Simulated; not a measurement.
## CaMg3Si4O12 (C2): Si_Ca, q = +1

Aim: the structure, spin and electronic states of Si_Ca in CaMg3Si4O12 (C2) with charge +1. The model is a cell of 80 host atoms with 1 Ca taken out and 1 Si put in.

Calculated with an electronic-structure code; plane-wave PAW DFT, PBEsol and r2SCAN; relaxation and single points of a defect supercell at fixed charge in a uniform background.

## Step 1: Starting point

The cell holds 80 atoms: 3 Ca, 17 Si, 12 Mg and 48 O. Its edges and angles: a = 10.321 Å, b = 9.607 Å, c = 13.176 Å, α = 51.0°, β = 61.9°, γ = 82.7°. It derives from CaMg3Si4O12 (space group C2). Nearest the centre at fractional (0.401, 0.099, 0.901): Si2 at 0.00 Å, O61 at 2.27 Å, O60 at 2.27 Å, O34 at 2.35 Å, O38 at 2.35 Å, O65 at 2.53 Å, O72 at 2.53 Å, O80 at 2.65 Å. The cell carries charge +1.

Known beforehand: the electronic dielectric constant, principal values (2.94, 2.96, 3.04), and the static one, principal values (7.02, 8.02, 8.51), from a response run on this crystal (DFPT, PBEsol) at that run's own cell.

The cell's shortest repeat is 9.6 Å.

Spin is on, and the cell's moment is fixed at 1 μB.

## Step 2: Relaxing the atoms, PBEsol

Random displacements of about 0.05 Å break the site symmetry at the start, so that the relaxation can reach a distorted minimum if there is one. Forces are taken at one point at (¼, ¼, ¼). The cell holds 1 electron fewer than the neutral one, with a uniform background that keeps it neutral on the whole. The electron count is odd, so at least one spin is unpaired; this run locks the moment at 1 μB.

The input, qp1_M1.relax/input.yaml:

```yaml
crystal:
  lattice:
    - [-1.56522574, 8.88673613, 5.01060885]
    - [8.16220748, 0.0, 5.06687067]
    - [9.72743322, 8.88673613, 0.05626182]
  atoms:
    - { symbol: Ca, position: [0.40057932, 0.09942068, 0.40057932] }
    - { symbol: Si, position: [0.40057932, 0.09942068, 0.90057932] }
    - { symbol: Ca, position: [0.90057932, 0.59942068, 0.40057932] }
    - { symbol: Ca, position: [0.90057932, 0.59942068, 0.90057932] }
    - { symbol: Mg, position: [0.20434025, 0.29565975, 0.20434025] }
    - { symbol: Mg, position: [0.20434025, 0.29565975, 0.70434025] }
    - { symbol: Mg, position: [0.70434025, 0.79565975, 0.20434025] }
    - { symbol: Mg, position: [0.70434025, 0.79565975, 0.70434025] }
    - { symbol: Mg, position: [0.04814516, 0.95185484, 0.04814516] }
    - { symbol: Mg, position: [0.04814516, 0.95185484, 0.54814516] }
    - { symbol: Mg, position: [0.54814516, 0.45185484, 0.04814516] }
    - { symbol: Mg, position: [0.54814516, 0.45185484, 0.54814516] }
    - { symbol: Mg, position: [0.37229638, 0.62770362, 0.37229638] }
    - { symbol: Mg, position: [0.37229638, 0.62770362, 0.87229638] }
    - { symbol: Mg, position: [0.87229638, 0.12770362, 0.37229638] }
    - { symbol: Mg, position: [0.87229638, 0.12770362, 0.87229638] }
    - { symbol: Si, position: [0.14703778, 0.34875196, 0.44414835] }
    - { symbol: Si, position: [0.14703778, 0.34875196, 0.94414835] }
    - { symbol: Si, position: [0.64703778, 0.84875196, 0.44414835] }
    - { symbol: Si, position: [0.64703778, 0.84875196, 0.94414835] }
    - { symbol: Si, position: [0.44414835, 0.06006191, 0.14703778] }
    - { symbol: Si, position: [0.44414835, 0.06006191, 0.64703778] }
    - { symbol: Si, position: [0.94414835, 0.56006191, 0.14703778] }
    - { symbol: Si, position: [0.94414835, 0.56006191, 0.64703778] }
    - { symbol: Si, position: [0.10340743, 0.90791398, 0.30247224] }
    - { symbol: Si, position: [0.10340743, 0.90791398, 0.80247224] }
    - { symbol: Si, position: [0.60340743, 0.40791398, 0.30247224] }
    - { symbol: Si, position: [0.60340743, 0.40791398, 0.80247224] }
    - { symbol: Si, position: [0.30247224, 0.68620635, 0.10340743] }
    - { symbol: Si, position: [0.30247224, 0.68620635, 0.60340743] }
    - { symbol: Si, position: [0.80247224, 0.18620635, 0.10340743] }
    - { symbol: Si, position: [0.80247224, 0.18620635, 0.60340743] }
    - { symbol: O, position: [0.18391684, 0.2127018, 0.4063647] }
    - { symbol: O, position: [0.18391684, 0.2127018, 0.9063647] }
    - { symbol: O, position: [0.68391684, 0.7127018, 0.4063647] }
    - { symbol: O, position: [0.68391684, 0.7127018, 0.9063647] }
    - { symbol: O, position: [0.4063647, 0.19701666, 0.18391684] }
    - { symbol: O, position: [0.4063647, 0.19701666, 0.68391684] }
    - { symbol: O, position: [0.9063647, 0.69701666, 0.18391684] }
    - { symbol: O, position: [0.9063647, 0.69701666, 0.68391684] }
    - { symbol: O, position: [0.06554872, 0.04019463, 0.3446763] }
    - { symbol: O, position: [0.06554872, 0.04019463, 0.8446763] }
    - { symbol: O, position: [0.56554872, 0.54019463, 0.3446763] }
    - { symbol: O, position: [0.56554872, 0.54019463, 0.8446763] }
    - { symbol: O, position: [0.3446763, 0.54958035, 0.06554872] }
    - { symbol: O, position: [0.3446763, 0.54958035, 0.56554872] }
    - { symbol: O, position: [0.8446763, 0.04958035, 0.06554872] }
    - { symbol: O, position: [0.8446763, 0.04958035, 0.56554872] }
    - { symbol: O, position: [0.23958827, 0.37304052, 0.00408905] }
    - { symbol: O, position: [0.23958827, 0.37304052, 0.50408905] }
    - { symbol: O, position: [0.73958827, 0.87304052, 0.00408905] }
    - { symbol: O, position: [0.73958827, 0.87304052, 0.50408905] }
    - { symbol: O, position: [0.00408905, 0.38328216, 0.23958827] }
    - { symbol: O, position: [0.00408905, 0.38328216, 0.73958827] }
    - { symbol: O, position: [0.50408905, 0.88328216, 0.23958827] }
    - { symbol: O, position: [0.50408905, 0.88328216, 0.73958827] }
    - { symbol: O, position: [0.01344268, 0.90595329, 0.23249688] }
    - { symbol: O, position: [0.01344268, 0.90595329, 0.73249688] }
    - { symbol: O, position: [0.51344268, 0.40595329, 0.23249688] }
    - { symbol: O, position: [0.51344268, 0.40595329, 0.73249688] }
    - { symbol: O, position: [0.23249688, 0.84810715, 0.01344268] }
    - { symbol: O, position: [0.23249688, 0.84810715, 0.51344268] }
    - { symbol: O, position: [0.73249688, 0.34810715, 0.01344268] }
    - { symbol: O, position: [0.73249688, 0.34810715, 0.51344268] }
    - { symbol: O, position: [0.45978569, 0.79368823, 0.05974129] }
    - { symbol: O, position: [0.45978569, 0.79368823, 0.55974129] }
    - { symbol: O, position: [0.95978569, 0.29368823, 0.05974129] }
    - { symbol: O, position: [0.95978569, 0.29368823, 0.55974129] }
    - { symbol: O, position: [0.05974129, 0.68678478, 0.45978569] }
    - { symbol: O, position: [0.05974129, 0.68678478, 0.95978569] }
    - { symbol: O, position: [0.55974129, 0.18678478, 0.45978569] }
    - { symbol: O, position: [0.55974129, 0.18678478, 0.95978569] }
    - { symbol: O, position: [0.28693546, 0.96796815, 0.1809872] }
    - { symbol: O, position: [0.28693546, 0.96796815, 0.6809872] }
    - { symbol: O, position: [0.78693546, 0.46796815, 0.1809872] }
    - { symbol: O, position: [0.78693546, 0.46796815, 0.6809872] }
    - { symbol: O, position: [0.1809872, 0.56410919, 0.28693546] }
    - { symbol: O, position: [0.1809872, 0.56410919, 0.78693546] }
    - { symbol: O, position: [0.6809872, 0.06410919, 0.28693546] }
    - { symbol: O, position: [0.6809872, 0.06410919, 0.78693546] }
  host:
    repeats: [1, 1, 1]
    atoms:
      - { symbol: Ca, position: [0.40057932, 0.09942068, 0.40057932] }
      - { symbol: Ca, position: [0.40057932, 0.09942068, 0.90057932] }
      # ... 78 more atoms of the perfect host
total_charge: 1
basis:
  ecutwfc: 420
  xc_grid: 2
hamiltonian:
  xc: pbesol
kpoints:
  mp_grid: { grid: [1, 1, 1], shift: [0.25, 0.25, 0.25] }
magnetization:
  spin_polarized: true
  initial_magnetization: 1
  spin_locking: { lock_magnetization: hard }
scf:
  occupations: { method: fixed }
  max_iter: 80
output:
  forces: true
  charged_corrections:
    epsilon: [[2.95, 0.0, 0.03], [0.0, 2.96, 0.0], [0.03, 0.0, 3.03]]
    static_epsilon: [[8.32, 0.0, -0.49], [0.0, 8.02, 0.0], [-0.49, 0.0, 7.21]]
    defect_position: [0.400579, 0.099421, 0.900579]
relax:
  f_tol: 0.02
  max_steps: 80
  random_displacement: { amplitude: 0.05, seed: 9787 }
checkpoint:
  write: "../qp1_M1.relax.run"
  compress: false
  write_wavefunctions: true
  write_every: 100000
```

Run with:

```
$ dft run input.yaml --threads 4 --pin off --max-ram 7536MiB --backend cpu --events-out ev --progress --plain --runs-dir out
```

Numbers of over 12 decimals in the logs are rounded to 6 here.

Log:

```text
[... repeated set-up lines and file paths are left out, and long positions are rounded to six places ...]
Engine: dft, aarch64-unknown-linux-gnu
Pseudopotentials: kind: paw
Pseudopotential: Ca, paw, valence charge 10, recommended cutoff 420 eV (normal), Ca.paw
Pseudopotential: Si, paw, valence charge 4, recommended cutoff 420 eV (normal), Si.paw
Pseudopotential: Mg, paw, valence charge 10, recommended cutoff 420 eV (normal), Mg.paw
Pseudopotential: O, paw, valence charge 6, recommended cutoff 420 eV (normal), O.paw
Functional definition: PBEsol
  exchange = pbesol_x
  correlation = pbesol_c
Crystal: 80 atoms, lattice volume = 867.851 Å³
Basis set: ecut = 420 eV, 16945 PW (Γ), exchange–correlation on 144×144×180 points (8 copies of the dense FFT grid, shifted against one another)
Bands: 333, of which v1, the nominal top of the filled ones, is band 253 counted from 1 (252 counted from 0)
Symmetry: 1 space group operations
k-points: 1
Non-local potential: Ca, projectors of the file, l = 0: 3, l = 1: 2, l = 2: 2
Non-local potential: Si, projectors of the file, l = 0: 2, l = 1: 2, l = 2: 2
Non-local potential: Mg, projectors of the file, l = 0: 3, l = 1: 2, l = 2: 1
Non-local potential: O, projectors of the file, l = 0: 2, l = 1: 2, l = 2: 1
PAW form: soft (Blöchl's): semilocal exchange-correlation on the pseudo side does not see the compensation charge
PAW frozen core: Ca, regenerated for the run's functional, and the local potential with it (the file was generated under x = pbe(κ = 0.804, μ = 0.219515), c = pbe(β = 0.066725))
PAW frozen core: Si, regenerated for the run's functional, and the local potential with it (the file was generated under x = pbe(κ = 0.804, μ = 0.219515), c = pbe(β = 0.066725))
PAW frozen core: Mg, regenerated for the run's functional, and the local potential with it (the file was generated under x = pbe(κ = 0.804, μ = 0.219515), c = pbe(β = 0.066725))
PAW frozen core: O, regenerated for the run's functional, and the local potential with it (the file was generated under x = pbe(κ = 0.804, μ = 0.219515), c = pbe(β = 0.066725))
PAW one-centre angular grid: Ca, 110 points (default); XC on 64 Gauss nodes
PAW one-centre angular grid: Si, 110 points (default); XC on 64 Gauss nodes
PAW one-centre angular grid: Mg, 110 points (default); XC on 64 Gauss nodes
PAW one-centre angular grid: O, 110 points (default); XC on 64 Gauss nodes
Initial density: superposition of atomic densities (chi_scale 0.1, normalization cell, long waves kept (reshape's long-wave potential 0.37 eV rms))
Starting moments: Σ|m| = 1 μB on 80 of 80 sites
Initial wavefunctions: pseudopotential atomic-orbital guess
Functional: x = pbesol(κ = 0.804, μ = 0.123457), c = pbesol(β = 0.046)
SCF iter   1: F=—  HF=-65962.165154 eV  |F-HF|=—  |Δ(HF+E_count)|=         —  Δρ=5.06e-2 (↑4.88e-2 ↓5.06e-2)  dr2=1.23e2  dr2_m=1.01e-1  M=1.000 μB ∫|m|=1.024 μB  β_m=0.30  ethr=3.10e-3  ⟨swp⟩=8.0  Hψ=2826  notcnv=0  defer=155
preconditioner: auto → Resta (q_TF=auto, 2.493 Å⁻¹)  ε∞=3.3  [insulator: Δε(μ)=0.294 eV  Ē_g=16.262 eV  n_scr=216 (ndim 8)  ℏωp=24.7 eV  f_vac=0.000  ε∞_Penn≈3.3]
spin=Collinear: Resta preconditioning applied to the charge; magnetization (m = ρ↑ − ρ↓) channel mixes plain (no charge-response kernel on spin).
SCF iter   2: F=—  HF=-65936.955834 eV  |F-HF|=—  |Δ(HF+E_count)|=    2.52e1  Δρ=3.10e-2 (↑2.97e-2 ↓3.10e-2)  dr2=4.83e1  dr2_m=5.97e-2  M=1.000 μB ∫|m|=1.030 μB  β_m=0.51  ethr=3.10e-3  ⟨swp⟩=4.0  Hψ=1141  notcnv=0  defer=151
SCF iter   3: F=—  HF=-65922.311162 eV  |F-HF|=—  |Δ(HF+E_count)|=    1.46e1  Δρ=9.23e-3 (↑9.10e-3 ↓9.23e-3)  dr2=3.30e0  dr2_m=5.08e-3  M=1.000 μB ∫|m|=1.035 μB  β_m=0.62  ethr=3.10e-3  ⟨swp⟩=5.0  Hψ=1202  notcnv=0  defer=156
SCF iter   4: F=—  HF=-65921.602034 eV  |F-HF|=—  |Δ(HF+E_count)|=   7.09e-1  Δρ=2.95e-3 (↑2.85e-3 ↓2.95e-3)  dr2=2.63e-1  dr2_m=8.27e-4  M=1.000 μB ∫|m|=1.046 μB  β_m=0.70  ethr=6.53e-4  ⟨swp⟩=4.0  Hψ=1190  notcnv=0  defer=157
SCF iter   5: F=—  HF=-65921.602055 eV  |F-HF|=—  |Δ(HF+E_count)|=   2.12e-5  Δρ=1.76e-3 (↑1.59e-3 ↓1.76e-3)  dr2=8.21e-2  dr2_m=2.86e-4  M=1.000 μB ∫|m|=1.052 μB  β_m=0.64  ethr=5.21e-5  ⟨swp⟩=3.0  Hψ=1188  notcnv=0  defer=157
SCF iter   6: F=—  HF=-65921.592642 eV  |F-HF|=—  |Δ(HF+E_count)|=   9.41e-3  Δρ=4.78e-4 (↑4.21e-4 ↓4.78e-4)  dr2=5.95e-3  dr2_m=3.11e-5  M=1.000 μB ∫|m|=1.054 μB  β_m=0.71  ethr=1.63e-5  ⟨swp⟩=3.0  Hψ=923  notcnv=0  defer=157
SCF iter   7: F=—  HF=-65921.594689 eV  |F-HF|=—  |Δ(HF+E_count)|=   2.05e-3  Δρ=3.15e-4 (↑2.60e-4 ↓3.15e-4)  dr2=2.36e-3  dr2_m=1.65e-5  M=1.000 μB ∫|m|=1.054 μB  β_m=0.64  ethr=1.18e-6  ⟨swp⟩=2.0  Hψ=987  notcnv=0  defer=157
SCF iter   8: F=—  HF=-65921.594667 eV  |F-HF|=—  |Δ(HF+E_count)|=   2.22e-5  Δρ=6.14e-5 (↑5.86e-5 ↓6.14e-5)  dr2=1.04e-4  dr2_m=2.85e-7  M=1.000 μB ∫|m|=1.054 μB  β_m=0.71  ethr=4.67e-7  ⟨swp⟩=2.0  Hψ=888  notcnv=0  defer=157
SCF iter   9: F=—  HF=-65921.594710 eV  |F-HF|=—  |Δ(HF+E_count)|=   4.39e-5  Δρ=2.82e-5 (↑2.56e-5 ↓2.82e-5)  dr2=2.12e-5  dr2_m=8.36e-8  M=1.000 μB ∫|m|=1.055 μB  β_m=0.69  ethr=2.07e-8  ⟨swp⟩=2.0  Hψ=918  notcnv=0  defer=157
SCF iter  10: F=-65921.594712 eV  HF=-65921.594713 eV  |F-HF|=9.72e-7  |Δ(HF+E_count)|=   2.21e-6  Δρ=1.16e-5 (↑1.05e-5 ↓1.16e-5)  dr2=3.81e-6  dr2_m=1.22e-8  M=1.000 μB ∫|m|=1.055 μB  ethr=1.98e-9  ⟨swp⟩=4.0  Hψ=1887  notcnv=0
SCF 1 converged in 10 iterations: F = -65921.594712 eV  dr2 = 3.81e-6
  greatest PAW one-centre occupation: 1.000 electrons in one spin orbital (limit 2), on the Mg atom at site 8 (counted from 0), in its partial waves of l = 0
relax step   1: F+E_penalty+E_count = -65921.59471159 eV  Δ(F+E_penalty+E_count) = +0.000e0 eV  max|allowed force component| = 3.636e0 eV/Å  Δτ_max = 0.0000 Å  (10 SCF iters, dr2 threshold 1.00e-5 eV, accepted)
[... the SCF cycles and remarks between the steps are left out from here to the last step ...]
relax step   2: F+E_penalty+E_count = -65923.84193072 eV  Δ(F+E_penalty+E_count) = -2.247e0 eV  max|allowed force component| = 2.758e0 eV/Å  Δτ_max = 0.1202 Å  (7 SCF iters, dr2 threshold 1.00e-4 eV, accepted)
relax step   3: F+E_penalty+E_count = -65925.76234067 eV  Δ(F+E_penalty+E_count) = -1.920e0 eV  max|allowed force component| = 2.202e0 eV/Å  Δτ_max = 0.1918 Å  (7 SCF iters, dr2 threshold 1.00e-4 eV, accepted)
relax step   4: F+E_penalty+E_count = -65926.54998784 eV  Δ(F+E_penalty+E_count) = -7.876e-1 eV  max|allowed force component| = 6.296e-1 eV/Å  Δτ_max = 0.2000 Å  (6 SCF iters, dr2 threshold 1.00e-4 eV, accepted)
relax step   5: F+E_penalty+E_count = -65926.73857612 eV  Δ(F+E_penalty+E_count) = -1.886e-1 eV  max|allowed force component| = 4.818e-1 eV/Å  Δτ_max = 0.0873 Å  (6 SCF iters, dr2 threshold 3.24e-5 eV, accepted)
relax step   6: F+E_penalty+E_count = -65926.86910773 eV  Δ(F+E_penalty+E_count) = -1.305e-1 eV  max|allowed force component| = 1.630e-1 eV/Å  Δτ_max = 0.2000 Å  (7 SCF iters, dr2 threshold 1.90e-5 eV, accepted)
relax step   7: F+E_penalty+E_count = -65926.89665486 eV  Δ(F+E_penalty+E_count) = -2.755e-2 eV  max|allowed force component| = 6.191e-2 eV/Å  Δτ_max = 0.0595 Å  (7 SCF iters, dr2 threshold 3.04e-6 eV, accepted)
relax step   8: F+E_penalty+E_count = -65926.89907800 eV  Δ(F+E_penalty+E_count) = -2.423e-3 eV  max|allowed force component| = 2.738e-2 eV/Å  Δτ_max = 0.0164 Å  (6 SCF iters, dr2 threshold 4.39e-7 eV, accepted)
SCF iter   1: F=—  HF=-65926.899844 eV  |F-HF|=—  |Δ(HF+E_count)|=         —  Δρ=2.69e-4 (↑2.59e-4 ↓2.69e-4)  dr2=1.95e-3  dr2_m=3.36e-6  M=1.000 μB ∫|m|=1.041 μB  β_m=0.30  ethr=3.96e-6  ⟨swp⟩=5.5  Hψ=1411  notcnv=0  defer=157
SCF iter   2: F=—  HF=-65926.899513 eV  |F-HF|=—  |Δ(HF+E_count)|=   3.32e-4  Δρ=1.85e-4 (↑1.80e-4 ↓1.85e-4)  dr2=9.10e-4  dr2_m=1.68e-6  M=1.000 μB ∫|m|=1.041 μB  β_m=0.60  ethr=3.86e-7  ⟨swp⟩=1.5  Hψ=691  notcnv=0  defer=157
SCF iter   3: F=—  HF=-65926.899247 eV  |F-HF|=—  |Δ(HF+E_count)|=   2.65e-4  Δρ=3.53e-5 (↑3.49e-5 ↓3.53e-5)  dr2=3.57e-5  dr2_m=1.05e-7  M=1.000 μB ∫|m|=1.041 μB  β_m=0.61  ethr=1.80e-7  ⟨swp⟩=2.0  Hψ=994  notcnv=0  defer=155
SCF iter   4: F=—  HF=-65926.899389 eV  |F-HF|=—  |Δ(HF+E_count)|=   1.41e-4  Δρ=1.24e-5 (↑1.24e-5 ↓1.09e-5)  dr2=3.55e-6  dr2_m=2.51e-8  M=1.000 μB ∫|m|=1.041 μB  β_m=0.65  ethr=7.07e-9  ⟨swp⟩=2.0  Hψ=993  notcnv=0  defer=153
SCF iter   5: F=—  HF=-65926.899389 eV  |F-HF|=—  |Δ(HF+E_count)|=   7.77e-8  Δρ=3.96e-6 (↑3.96e-6 ↓3.87e-6)  dr2=3.51e-7  dr2_m=2.07e-9  M=1.000 μB ∫|m|=1.041 μB  β_m=0.78  ethr=7.04e-10  ⟨swp⟩=2.0  Hψ=993  notcnv=0  defer=153
SCF iter   6: F=-65926.899389 eV  HF=-65926.899389 eV  |F-HF|=1.70e-8  |Δ(HF+E_count)|=   1.57e-7  Δρ=1.33e-6 (↑1.33e-6 ↓1.32e-6)  dr2=4.86e-8  dr2_m=5.82e-11  M=1.000 μB ∫|m|=1.041 μB  ethr=1.98e-11  ⟨swp⟩=3.0  Hψ=1684  notcnv=0
SCF 9 converged in 6 iterations: F = -65926.899389 eV  dr2 = 4.86e-8
relax step   9: F+E_penalty+E_count = -65926.89938914 eV  Δ(F+E_penalty+E_count) = -3.111e-4 eV  max|allowed force component| = 1.243e-2 eV/Å  Δτ_max = 0.0065 Å  (6 SCF iters, accepted)
NSCF: frozen V_eff on 1 k-points
the band table was solved once a step of the walk had ended and its energy, with any forces and stress, was formed, with the checks that follow a solve (3131 applications of the Hamiltonian). They found nothing against the state; [...]
SCF converged after 6 iterations
Stability checked in part: among states of this total moment the steps that led to this state did not find it unstable. No probe was made; neither looks for a lower state of another moment (fixed_total_moment; see scf.lower_state_search)
Magnetization: 1.0000 μB (253.0000 up, 252.0000 down)
Absolute magnetization: 1.0431 μB (∫|ρ↑−ρ↓|, with the PAW one-centre terms)
Spin contamination: 0.0021 ħ² per cell (⟨S²⟩ above its minimum at these occupations)
Per-site moments (μB) at R_I (Å): [(4.803284541794172e-5, 0.930247), (0.138683, 0.723723), (8.784717292683626e-6, 0.958334), [... 77 left out ...]
Free energy (F): -65926.899389 eV
Harris-Foulkes:  -65926.899389 eV  (|F-HF|=1.70e-8)
Internal energy: -65926.899389 eV  (E = F + TS)
E sigma→0 (E₀):  -65926.899389 eV
Fermi energy:    8.179638 (↑ 8.179638, ↓ 5.629069) eV
--- Per-component energies (eV) ---
  E_band       = -4739.242465
  E_kinetic    = 11037.590450
  E_local      = -39732.331535  (includes V_loc(G=0)·N_el)
  E_nonlocal   = 4069.029405
  E_hartree    = 14247.051455
  E_xc         = -5225.755386
  E_vxc        = -6305.144808  (∫ρ·V_xc dr)
  E_paw        = -21708.438273  (= ΣΔE_a)
  E_vpaw       = -2302.613469  (= ΣTr[D̂ρ^β])
  E_aug_tail   = 0.121131  (compensation charges beyond the density's cutoff)
  E_ewald      = -28617.459716
  E_core_change = 3.293081  (= ΣΔE_core)
  E_smearing   = -0.000000  (= −TS)
  E_closure    = -0.000000  (closes the sum)
  E_deformation_potential = 15.276892  (in the stress; not in F)
  Σ components = -65926.899389   (vs F -65926.899389, Δ=0.00e0)
--- Forces (eV/Å), atoms counted from 1 ---
  atom   1  Ca     0.00554134    -0.00217355     0.00162387
  atom   2  Si    -0.00092705    -0.00235848    -0.00076650
  [... 25 atoms left out ...]
  atom  28  Si     0.00092536     0.00855336    -0.00008809
  [... 5 atoms left out ...]
  atom  34  O     -0.00237932     0.00026122    -0.00050866
  [... 3 atoms left out ...]
  atom  38  O     -0.00033659     0.00521323     0.00338419
  [... 21 atoms left out ...]
  atom  60  O      0.00216650     0.00043318     0.00145696
  atom  61  O     -0.00407060     0.00083057    -0.00187594
  [... 3 atoms left out ...]
  atom  65  O     -0.00062994    -0.00568408    -0.00269918
  [... 6 atoms left out ...]
  atom  72  O      0.00057461    -0.00379785     0.00009645
  atom  73  O      0.00608462     0.00159607     0.00235129
  [... 6 atoms left out ...]
  atom  80  O     -0.00356538    -0.00027079     0.00009738
  max |Σ_I F_I| component: 7.50e-5 eV/Å
--- Charged-cell corrections in eV (Makov–Payne, q = +1.000 e, ε = [[8.320, 0.000, -0.490], [0.000, 8.020, 0.000], [-0.490, 0.000, 7.210]]) ---
  F (periodic)     = -65926.899389  (uncorrected; the corrections below are reported, never added to it)
  E_corr1          = +0.277402  (monopole, q²α_M/2ε̄L, of the cell on which ε is isotropic)
  F Makov-Payne    = -65926.621988  (F + E_corr1; no measured alignment; for a localised charge, not one spread in a band: unchecked)
  no potential alignment in this run, which stands beside a crystal: run the host's input off dft write-host-input, and read the two finished runs by dft place-levels (neither reads a slab, a wire or a sheet, whose cell leaves a vacuum)
--- Band table (eV) ---
  k-point 0 ↑: bands = ["-66.9028", "-66.8836", "-66.8833", "-66.7157", [... 325 left out ...] "16.8608", "16.9003", "16.9817", "17.0202"]
  k-point 0 ↓: bands = ["-66.9027", "-66.8835", "-66.8831", "-66.7156", [... 325 left out ...] "16.8761", "16.9158", "16.9967", "17.0396"]
--- Relaxed structure (9 steps of the walk, 9 accepted, 0 SCFs on fresh bases) ---
  F+E_penalty+E_count = -65926.89938914 eV   max|allowed force component| = 1.243e-2 eV/Å
  atoms:
    - { symbol: Ca, position: [0.399651, 0.101204, 0.399523] }
    - { symbol: Si, position: [0.367714, 0.132669, 0.867277] }
    [... 25 atoms left out ...]
    - { symbol: Si, position: [0.591906, 0.385603, 0.815218] }
    [... 5 atoms left out ...]
    - { symbol: O, position: [0.201048, 0.209867, 0.901508] }
    [... 3 atoms left out ...]
    - { symbol: O, position: [0.402071, 0.187909, 0.700583] }
    [... 21 atoms left out ...]
    - { symbol: O, position: [0.489815, 0.355478, 0.760318] }
    - { symbol: O, position: [0.260740, 0.894715, -0.010569] }
    [... 3 atoms left out ...]
    - { symbol: O, position: [0.468052, 0.782654, 0.070908] }
    [... 6 atoms left out ...]
    - { symbol: O, position: [0.571268, 0.178635, 0.967623] }
    - { symbol: O, position: [0.290203, 0.933761, 0.210488] }
    [... 6 atoms left out ...]
    - { symbol: O, position: [0.710704, 0.065654, 0.789745] }
```

It took 3.3 min on 4 threads of Arm Neoverse V2, shared host; peak memory 3.3 GiB.

(Continued in part 2 of 2.)

[Logs are printed without paths, hosts, clocks, repeated set-up lines and the standing remarks that a program may print on its own settings, such as how far it seeks lower states.]

[Hosts, paths, dates, database ids (printed as entryN), source tags and the programs' standing remarks are cut or masked in the printed files.]

[A defect's name tells the site on which it was built; relaxed atoms can leave that site.]

[For some hosts the program warned that the k-mesh of the response run may be too coarse for force constants and the static dielectric constant; such warnings are not shown here.]
